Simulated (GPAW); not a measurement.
FeB (Cmcm), B K edge of atom 3, with 2 B at 1.78 Å, 4 Fe at 2.15 Å, 2 Fe at 2.17 Å and 1 Fe at 2.18 Å (9-fold, site symmetry m2m). Method: GPAW, LDA, excited-electron core hole (neutral cell), 16-atom cell with 5.0 Å between holes, 5×5×4 k points, dipole transitions, Gaussian full width 0.9 eV up to 4 eV, rising linearly to 3.5 eV at 25 eV.

```xyz
4
Lattice="1.4525 -3.7919 0.0000 1.4525 3.7919 0.0000 0.0000 0.0000 2.9208" Properties=species:S:1:pos:R:3 pbc="T T T"
Fe    1.4525    2.6864    0.7302
Fe    1.4525   -2.6864    2.1906
B     1.4525    0.5052    0.7302
B     1.4525   -0.5052    2.1906
```

Energy from the lowest empty level; a common scale on which the isotropic spectrum has a mean of 1 over the first 20 eV.

| E (eV) | curve 1 | curve 2 | curve 3 |
| --- | --- | --- | --- |
| -2.00 | 0.00 | 0.00 | 0.00 |
| -1.25 | 0.00 | 0.00 | 0.00 |
| -0.50 | 0.06 | 0.08 | 0.07 |
| 0.25 | 0.49 | 0.79 | 0.51 |
| 1.00 | 0.81 | 1.28 | 1.02 |
| 1.75 | 1.25 | 1.18 | 1.36 |
| 2.50 | 1.69 | 0.75 | 1.86 |
| 3.25 | 2.12 | 0.30 | 1.61 |
| 4.00 | 2.62 | 0.15 | 0.75 |
| 4.75 | 2.03 | 0.10 | 0.39 |
| 5.50 | 1.65 | 0.31 | 0.36 |
| 6.25 | 0.81 | 1.44 | 0.76 |
| 7.00 | 0.24 | 2.63 | 1.65 |
| 7.75 | 0.11 | 1.98 | 1.78 |
| 8.50 | 0.17 | 1.62 | 1.55 |
| 9.25 | 0.32 | 1.61 | 1.68 |
| 10.00 | 0.63 | 1.35 | 1.68 |
| 10.75 | 0.98 | 1.40 | 1.37 |
| 11.50 | 1.07 | 1.43 | 0.94 |
| 12.25 | 1.00 | 1.23 | 0.69 |
| 13.00 | 0.99 | 1.13 | 0.68 |
| 13.75 | 0.92 | 1.08 | 0.72 |
| 14.50 | 0.81 | 0.91 | 0.73 |
| 15.25 | 0.82 | 0.72 | 0.74 |
| 16.00 | 0.92 | 0.65 | 0.77 |
| 16.75 | 0.96 | 0.67 | 0.76 |
| 17.50 | 0.90 | 0.68 | 0.68 |
| 18.25 | 0.82 | 0.64 | 0.57 |
| 19.00 | 0.76 | 0.61 | 0.48 |
| 19.75 | 0.68 | 0.60 | 0.44 |
| 20.50 | 0.55 | 0.59 | 0.43 |
| 21.25 | 0.40 | 0.53 | 0.41 |
| 22.00 | 0.28 | 0.43 | 0.40 |
| 22.75 | 0.24 | 0.35 | 0.40 |
| 23.50 | 0.26 | 0.30 | 0.40 |
| 24.25 | 0.32 | 0.28 | 0.42 |
| 25.00 | 0.39 | 0.28 | 0.44 |
| 25.75 | 0.43 | 0.30 | 0.47 |
| 26.50 | 0.47 | 0.33 | 0.51 |
| 27.25 | 0.50 | 0.38 | 0.55 |
| 28.00 | 0.54 | 0.43 | 0.59 |
| 28.75 | 0.59 | 0.48 | 0.62 |
| 29.50 | 0.61 | 0.52 | 0.63 |
| 30.25 | 0.60 | 0.53 | 0.60 |
| 31.00 | 0.57 | 0.53 | 0.56 |

Question: The curves are for the electric vector along different Cartesian axes of the cell as given, averaged over the symmetry-equivalent atoms. Which is which?

Curve 1: along x, main maxima 4.0 eV (2.62), 11.3 eV (1.07) and 16.7 eV (0.96). Curve 2: along z, main maxima 1.0 eV (1.28), 7.1 eV (2.63), 8.9 eV (1.67) and 11.2 eV (1.46). Curve 3: along y, main maxima 2.8 eV (1.92), 7.4 eV (1.86) and 9.6 eV (1.72). A K edge sees empty p states on the absorber. Each direction probes the empty orbitals that point along it. The hole lies in one spin channel, while the script sums the empty states of both and takes the lower zero; where the two channels are split, this blurs and shifts the curve. The spins start ferromagnetically in a simple order, which needn't be the measured one; gap and edge can depend on it.

Measured cost of the runs behind these results (GPAW, LDA, spin-polarised, FeB, cutoff 430 eV), all on 4 MPI ranks of Arm Neoverse V1, shared host:

| run | atoms | k-mesh | spectrum's k-mesh | empty bands | core hole | wall time |
| --- | --- | --- | --- | --- | --- | --- |
| SCF | 4 | 9×9×8 | – | – | – | 42 s |
| core-level spectrum | 16 | 4×4×4 | 5×5×4 | 120 | XCH | 7.3 min |

[Banner, clock and machine lines of the logs are left out without a mark of their own.]

[Logs are printed without paths, hosts, clocks, repeated set-up lines and the standing remarks that a program may print on its own settings, such as how far it seeks lower states.]

[Hosts, paths, dates, database ids (printed as entryN), source tags and the programs' standing remarks are cut or masked in the printed files.]

[Lists of maxima count a maximum above −3 eV only where it reaches 4 % of the highest in the window and stands out from its surroundings by 2 % of it (1.5 % where it reaches 55 %); shoulders and weaker maxima are passed over, and of the rest the first, up to two pre-edge ones and the few strongest are named.]
